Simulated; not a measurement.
## How BiTe3As (model structure) absorbs and reflects light

Aim: the dielectric function of BiTe3As (model structure), and the optical constants that follow from it. The cell was made here by substitution or stacking, whether or not such a phase is known. It was built so: 1 of the 2 Bi atoms of the cell replaced by As in the R-3m structure of Bi2Te3.

Method: DFT, PBE, plane-wave PAW, default files, scalar-relativistic, independent-particle optical response without local fields.

This is a report of a sequence of runs, with most program output left out.

## 1. The starting structure

Symmetry: R3m, No. 160, trigonal system. The conventional cell has a = 4.225 Å, b = 4.225 Å, c = 29.376 Å, α = 90.00°, β = 90.00°, γ = 120.00°. Nearest to Bi lie 6 Te at 2.96 to 3.13 Å. Nearest to Te lie 3 Bi at 2.96 Å. Nearest to Te lie 3 As at 2.96 Å. Nearest to Te lie 3 As at 3.13 Å and 3 Bi at 3.13 Å. Nearest to As lie 6 Te at 2.96 to 3.13 Å. 1 of the 2 Bi atoms of the cell replaced by As in the R-3m structure of Bi2Te3. Farther neighbours and most contacts between anions are not listed.

As a file:

```cif
data_structure
_symmetry_space_group_name_H-M 'R3m:H'
_symmetry_Int_Tables_number 160
_cell_length_a 4.2248
_cell_length_b 4.2248
_cell_length_c 29.3759
_cell_angle_alpha 90.000
_cell_angle_beta 90.000
_cell_angle_gamma 120.000
_cell_volume 454.08
loop_
_atom_site_label
_atom_site_type_symbol
_atom_site_symmetry_multiplicity
_atom_site_Wyckoff_symbol
_atom_site_fract_x
_atom_site_fract_y
_atom_site_fract_z
_atom_site_occupancy
Bi1 Bi 3 a 0.33333 0.66667 0.26667 1
Te1 Te 3 a 0.00000 0.00000 0.20950 1
Te2 Te 3 a 0.66667 0.33333 0.12383 1
Te3 Te 3 a 0.00000 0.00000 0.00000 1
As1 As 3 a 0.33333 0.66667 0.06667 1
```

## 2. Relaxation

Spectra hang on bond lengths, so the cell is first brought to its minimum.

This step: DFT, PBE, plane-wave PAW, default files, scalar-relativistic, relaxation.

The input, input.yaml:

```yaml
crystal:
  lattice:
    - [2.11238408, 1.21958552, 9.79197103]
    - [-2.11238408, 1.21958552, 9.79197103]
    - [0.0, -2.43917104, 9.79197103]
  atoms:
    - { symbol: Bi, position: [0.4, 0.4, 0.4] }
    - { symbol: Te, position: [0.7905, 0.7905, 0.7905] }
    - { symbol: Te, position: [0.2095, 0.2095, 0.2095] }
    - { symbol: Te, position: [0.0, 0.0, 0.0] }
    - { symbol: As, position: [0.6, 0.6, 0.6] }
kpoints:
  mp_grid: { grid: [6, 6, 6] }
scf:
  occupations: { method: fermi_dirac, width: 0.05 }
hamiltonian:
  xc: pbe
  pseudopotentials: { kind: paw }
output:
  forces: true
  stress: true
relax:
  f_tol: 0.02
  max_steps: 50
  cell: {}
```

Launch:

```bash
dft run input.yaml --threads 4 --pin off --max-ram 8192MiB --backend cpu --events-out ev --progress --plain --runs-dir out
```

Elapsed: 28 s, on 4 threads of Intel Xeon Platinum 8375C at 2.90GHz (Ice Lake), shared host; peak memory 0.67 GiB; 1.7 min of CPU time.

Step by step:

| step | energy less that of the first step (eV) | largest force component (eV/Å) | pressure (GPa) | volume (Å³) |
| --- | --- | --- | --- | --- |
| 1 | 0.0000 | 1.0968 | 2.90 | 151.36 |
| 2 | -0.2861 | 0.5805 | -0.49 | 158.38 |
| 3 | -0.3178 | 0.1748 | -0.06 | 158.38 |
| 4 | -0.3331 | 0.1350 | -0.10 | 159.66 |
| 5 | -0.3412 | 0.0401 | -0.11 | 161.53 |
| 6 | -0.3428 | 0.0302 | 0.05 | 161.82 |
| 7 | -0.3432 | 0.0056 | 0.02 | 162.68 |
| 8* | -0.3449 | 0.0056 | 0.01 | 162.68 |

Relaxation steps marked * repeat the geometry before them on a plane-wave basis chosen anew for their cell, so energy and pressure can jump there.

The run keeps the 6 symmetry operations that it works with, so distortions that break them were not tested.

| conventional cell, symmetrised | before | after | change |
| --- | --- | --- | --- |
| a (Å) | 4.225 | 4.268 | +1.0 % |
| b (Å) | 4.225 | 4.268 | +1.0 % |
| c (Å) | 29.376 | 30.939 | +5.3 % |
| volume (Å³/atom) | 30.27 | 32.54 | +7.5 % |

The atoms that moved most (Å, as changes of fractional coordinates times the final cell):

| atom | dx | dy | dz | length |
| --- | --- | --- | --- | --- |
| Te3 | 0.000 | 0.000 | 0.340 | 0.340 |
| Te4 | 0.000 | 0.000 | -0.210 | 0.210 |
| Bi1 | 0.000 | 0.000 | -0.131 | 0.131 |
| As5 | 0.000 | 0.000 | 0.072 | 0.072 |
| Te2 | 0.000 | 0.000 | -0.071 | 0.071 |

The relaxed structure:

```cif
data_structure
_symmetry_space_group_name_H-M 'P 1'
_symmetry_Int_Tables_number 1
_cell_length_a 10.6034
_cell_length_b 10.6034
_cell_length_c 10.6034
_cell_angle_alpha 23.220
_cell_angle_beta 23.220
_cell_angle_gamma 23.220
_cell_volume 162.68
loop_
_atom_site_label
_atom_site_type_symbol
_atom_site_fract_x
_atom_site_fract_y
_atom_site_fract_z
_atom_site_occupancy
Bi1 Bi 0.39576 0.39576 0.39576 1
Te2 Te 0.78821 0.78821 0.78821 1
Te3 Te 0.22050 0.22050 0.22050 1
Te4 Te 0.99321 0.99321 0.99321 1
As5 As 0.60232 0.60232 0.60232 1
```

The relaxation ends with a largest force component of 0.0056 eV/Å and a pressure of 0.01 GPa.

## 3. Ground state and bands

The self-consistent density comes first; it also tells whether there is a gap, which decides the occupations and the need for a Drude term.

This step: DFT, PBE, plane-wave PAW, default files, scalar-relativistic, ground state.

The input, input.yaml:

```yaml
crystal:
  lattice:
    - [2.1339037051, 1.2320098786, 10.313094664]
    - [-2.1339037051, 1.2320098786, 10.313094664]
    - [0.0, -2.4640197572, 10.313094664]
  atoms:
    - { symbol: Bi, position: [0.3957633606, 0.3957633606, 0.3957633606] }
    - { symbol: Te, position: [0.7882086075, 0.7882086075, 0.7882086075] }
    - { symbol: Te, position: [0.2204996769, 0.2204996769, 0.2204996769] }
    - { symbol: Te, position: [-0.006790888, -0.006790888, -0.006790888] }
    - { symbol: As, position: [0.602319243, 0.602319243, 0.602319243] }
kpoints:
  mp_grid: { grid: [6, 6, 6] }
  band_path:
    path:
      - [[0.0, 0.0, 0.0], [0.5, 0.0, 0.0], [0.5, 0.17618058, -0.17618058]]
      - [[0.82381942, 0.5, 0.17618058], [0.5, 0.5, 0.5], [0.0, 0.0, 0.0], [0.33809029, 0.0, -0.33809029]]
      - [[0.66190971, 0.33809029, 0.0], [0.5, 0.5, 0.0], [0.66190971, 0.66190971, 0.17618058], [0.5, 0.5, 0.5]]
      - [[0.5, 0.0, 0.0], [0.82381942, 0.33809029, 0.33809029]]
    npoints: 6
scf:
  occupations: { method: fermi_dirac, width: 0.05 }
  n_extra_bands: 9
hamiltonian:
  xc: pbe
  pseudopotentials: { kind: paw }
output:
  forces: true
  stress: true
  populations: true
  write_bands: true
  write_density: true
  write_potential: true
  elf: true
  volumetric_format: npy
```

Wall time 9.5 s (4 threads); peak memory 0.79 GiB.

Numbers from this step:

| Quantity | Value |
| --- | --- |
| free energy | -38193.0615 eV |
| Fermi energy | 8.723 eV |
| gap by band count | 0.3962 eV |
| electrons | 78 |
| symmetry operations | 6 |
| pressure | 0.01376 GPa |
| volume | 162.7 Å³ |
| gap on the path | 0.3562 eV |
| least direct gap on the path | 0.3962 eV |

There is a gap, 0.36 eV on the path, so no carriers' term is needed. The cell is left with a pressure of 0.0 GPa and forces up to 0.01 eV/Å after its relaxation.

The electronic bands at the labelled points (eV, zero at the Fermi level; v1 is the highest filled band, c1 the lowest empty one):

| point | v4 | v3 | v2 | v1 | c1 | c2 | c3 | c4 |
| --- | --- | --- | --- | --- | --- | --- | --- | --- |
| Γ | -1.37 | -0.79 | -0.79 | -0.23 | 0.16 | 0.71 | 0.71 | 2.03 |
| halfway | -1.93 | -1.02 | -0.82 | -0.58 | 0.86 | 1.35 | 1.41 | 2.48 |
| L | -2.63 | -2.07 | -0.89 | -0.74 | 0.53 | 1.22 | 2.37 | 2.94 |
| halfway | -2.54 | -1.94 | -1.56 | -1.23 | 1.69 | 2.08 | 2.35 | 2.78 |
| B1 | -2.81 | -1.71 | -0.94 | -0.75 | 1.14 | 1.43 | 2.22 | 3.07 |
| jump to B | -2.81 | -1.71 | -0.94 | -0.75 | 1.14 | 1.43 | 2.22 | 3.07 |
| halfway | -1.90 | -1.42 | -1.00 | -0.94 | 1.28 | 1.78 | 1.95 | 2.29 |
| Z | -1.29 | -0.95 | -0.95 | -0.54 | 0.61 | 0.98 | 0.98 | 1.83 |
| halfway | -1.34 | -0.87 | -0.87 | -0.42 | 0.41 | 0.84 | 0.84 | 1.94 |
| Γ | -1.37 | -0.79 | -0.79 | -0.23 | 0.16 | 0.71 | 0.71 | 2.03 |
| halfway | -2.31 | -0.82 | -0.74 | -0.43 | 0.67 | 1.24 | 1.43 | 2.65 |
| X | -3.02 | -1.63 | -1.12 | -0.68 | 1.07 | 1.85 | 1.90 | 3.25 |
| jump to Q | -3.02 | -1.63 | -1.12 | -0.68 | 1.07 | 1.85 | 1.90 | 3.25 |
| halfway | -2.94 | -1.03 | -0.70 | -0.64 | 0.76 | 0.98 | 1.36 | 3.09 |
| F | -2.02 | -1.85 | -1.22 | -1.08 | 0.84 | 1.31 | 1.86 | 2.67 |
| halfway | -2.20 | -1.67 | -1.20 | -1.13 | 0.89 | 1.27 | 1.80 | 2.68 |
| P1 | -2.43 | -1.44 | -1.25 | -1.13 | 0.97 | 1.26 | 1.65 | 2.71 |
| halfway | -2.03 | -1.34 | -0.76 | -0.49 | 0.74 | 1.18 | 1.91 | 2.62 |
| Z | -1.29 | -0.95 | -0.95 | -0.54 | 0.61 | 0.98 | 0.98 | 1.83 |
| jump to L | -2.63 | -2.07 | -0.89 | -0.74 | 0.53 | 1.22 | 2.37 | 2.94 |
| halfway | -2.59 | -1.80 | -0.97 | -0.96 | 0.73 | 1.35 | 1.86 | 2.83 |
| P | -2.43 | -1.44 | -1.25 | -1.13 | 0.97 | 1.26 | 1.65 | 2.71 |

Electrostatic potential energy in the ac plane of the cell as run, not the conventional one, at fractional y = 0.220, with atoms of Te within 0.2 Å of it. With pseudopotentials it is smooth inside the atoms' cores, unlike the true potential.

Ten even steps from '_' (-15 eV) to '@' (13 eV), each cell a mean:
```
@@@@@@@@@@@@@@@@@@@@@@##++--==**%%@@@@@@@@%%++::..::++%%@@@@
@@@@@@@@@@@@@@@@@@@@@@@@%%######%%%%@@@@@@%%%%++......==##@@
%%@@@@@@@@@@@@@@@@@@@@@@@@@@%%%%%%%%@@@@@@%%%%%%++::....==##
##%%@@@@%%@@@@@@@@@@@@@@@@@@@@@@@@@@@@@@@@%%%%%%%%**::....--
--##%%%%%%%%%%%%@@@@@@@@@@@@@@@@@@@@@@@@@@@@%%%%%%%%**--....
::==##%%%%%%####%%%%@@@@@@@@@@@@@@@@@@@@@@@@@@%%%%%%%%##++::
++==**##%%%%##****##%%%%@@@@@@@@@@@@@@@@@@@@@@@@@@%%%%%%%%##
%%##**##%%%%##**====++##%%@@@@@@@@@@@@@@@@@@@@@@@@@@%%@@@@%%
@@%%%%%%%%%%%%##==::..--**%%%%@@@@@@@@@@@@@@@@@@@@@@@@@@@@@@
@@@@@@@@%%%%%%%%##--______==##%%@@@@@@@@@@@@@@@@@@@@%%%%@@@@
@@@@@@@@@@@@@@@@%%**--______::**%%%%@@@@@@@@@@@@@@@@%%%%%%%%
%%%%@@@@@@@@@@@@@@%%**--______..++%%%%@@@@@@@@@@@@@@%%######
==++##@@@@@@@@@@@@@@%%##--________==##%%@@@@@@@@@@@@@@%%**==
....--**%%@@@@@@@@@@@@@@##==________==##%%@@@@@@@@@@@@@@##--
..::--::==##@@@@@@@@@@@@@@%%++..______==##%%@@@@@@@@@@@@%%**
++::##@@**--**%%@@@@@@@@@@@@%%##--..__..++##%%@@@@@@@@@@@@%%
%%++--%%@@%%====%%@@@@@@@@@@@@%%##++--::--**%%@@@@@@@@@@@@@@
@@%%++==@@@@@@++--##@@@@@@@@@@@@@@%%##++++++##%%@@@@@@@@@@@@
@@@@@@**--%%@@@@##--**@@@@@@@@@@@@@@%%%%##**####%%@@@@@@@@@@
@@@@@@@@**--##@@@@##--**@@@@@@@@@@@@%%%%%%%%##%%%%%%@@@@@@@@
@@@@@@@@@@##--**@@@@##::**%%@@@@@@@@%%%%%%%%%%%%%%%%@@@@@@@@
@@@@@@@@@@@@%%++--##@@++::**%%@@@@@@%%%%######%%%%@@@@@@@@@@
@@@@@@@@@@@@@@@@**----==..--##%%@@@@@@%%##++++**%%%%@@@@@@@@
@@@@@@@@@@@@@@@@@@%%++::....==##@@@@@@@@%%**--::==##%%@@@@@@
```
Atoms in or near the plane, at fractional coordinates: Te at (0.22, 0.22).

ELF in the ac plane of the cell as run, not the conventional one, at fractional y = 0.220, with atoms of Te within 0.2 Å of it. It is the smooth field of the valence electrons, not physical close to the nuclei.

Ten even steps from '_' (0.02) to '@' (0.69), each cell a mean:
```
__________________--##@@@@%%%%%%##==::::==##%%######%%##==..
::__________________..++%%@@@@%%%%**==----==##%%##**##%%%%++
**::........____________::++%%%%%%##++==----==##%%##**##%%%%
%%**--::::..............__..::++****++--------==##%%##**####
%%%%**--------::::..::::::..__..::----::::------==**%%%%####
##%%%%**========--::::------::..____........::----==++##%%##
%%%%%%%%**====++++==----==++++==::________....::------==**%%
##%%%%@@%%++==++++++++====++****++--..______....::--------++
--**%%@@%%##++==++****++====++**##**==..______..--====--::::
..::==**####++====++****++++==++**####++::____..--++**++==--
==::..::==++++==--==****++++++++++**##**++::__..--**##%%##**
##++::....::----::--==****++++++++++******==::__..++%%%%%%%%
######==..____......::==++**++++++++==++++++==..__::**@@%%##
##**####++::__________..--++**++++++++========--..__::##@@%%
##**++**####==..________..--++****++**++==------::..__--%%@@
@@##==::--**##++::________..::==++******++==--::::..____--%%
%%@@**::__..++##**--________..::==++****++==--::....______--
--%%@@**..____--****--______..::--====++++++==--....________
__::%%@@##::____::**##==..__..--==++++====++====::....______
____::##@@##--____::**##==..__::==####**++====----....______
______..**@@%%==..__--**##++....::**%%%%%%##++----::..______
________..==@@@@##--::==**##++....--##%%@@%%%%**==::..______
____________--%%@@%%**++**####++::..==##%%%%%%%%##++::..____
______________..**@@@@%%########==::::==##%%%%##%%%%**--..__
```
Atoms in or near the plane, at fractional coordinates: Te at (0.22, 0.22).

[end of part 1 of 2]

[Logs are printed without paths, hosts, clocks, repeated set-up lines and the standing remarks that a program may print on its own settings, such as how far it seeks lower states.]

[Hosts, paths, dates, database ids (printed as entryN), source tags and the programs' standing remarks are cut or masked in the printed files.]
